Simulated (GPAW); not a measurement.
AlN (F-43m), treated twice.

It takes space group F-43m (No. 216, cubic). Conventional cell: a = 4.368 Å, b = 4.368 Å, c = 4.368 Å, α = 90.00°, β = 90.00°, γ = 90.00°. Nearest to Al lie 4 N at 1.89 Å. Nearest to N lie 4 Al at 1.89 Å. Farther neighbours and most contacts between anions are not listed.

```xyz
2
Lattice="0.0000 2.1840 2.1840 2.1840 0.0000 2.1840 2.1840 2.1840 0.0000" Properties=species:S:1:pos:R:3 pbc="T T T"
Al    0.0000    0.0000    0.0000
N     3.2760    3.2760    3.2760
```

The cell and positions are those that the Materials Project relaxed with its own functionals (PBE, PBE+U or r2SCAN), kept fixed. This is not the form that AlN usually takes at ambient conditions.

The first (GPAW, G0W0 on LDA, PAW, 6×6×6 mesh, 109 bands, screening to 175 eV, Godby-Needs plasmon pole) moved the gap on the mesh from 3.24 eV to 4.72 eV.

Question: What gap does the second give (GPAW, G0W0 with rALDA vertex on LDA, PAW, 6×6×6 mesh, 50 bands, screening to 105 eV, Godby-Needs plasmon pole)?

4.76 eV, that is +0.04 eV from the first. 

These stock PAW sets were not made for GW.

In the G0W0 with rALDA vertex run levels were corrected at 2 k points alone, so a gap called «on the mesh» is the least over those, and an edge elsewhere would be missed.

Measured cost of this study's runs, whether or not they are used above (GPAW, LDA, AlN, 2 atoms, k-mesh 6×6×6, cutoff 600 eV), all on 8 MPI ranks of Intel Xeon Platinum 8488C (Sapphire Rapids), shared host:

| run | bands | screening cutoff | frequencies | wall time |
| --- | --- | --- | --- | --- |
| states at fixed density | 119 | – | – | 4.5 s |
| GW | 109 | 175 eV | plasmon pole | 96 s |
| GW | 50 | 105 eV | plasmon pole | 24 s |

Each time is that of one step. Some steps read the files of earlier runs, which need not all be listed here.

[Paths, hosts, dates, memory and timing lines, banners, echoed tables and standing remarks are left out of the program output.]

[Logs are printed without paths, hosts, clocks, repeated set-up lines and the standing remarks that a program may print on its own settings, such as how far it seeks lower states.]

[Runs of the session that timed out or met a known fault of the program may be left out.]

[Hosts, paths, dates, database ids (printed as entryN), source tags and the programs' standing remarks are cut or masked in the printed files.]
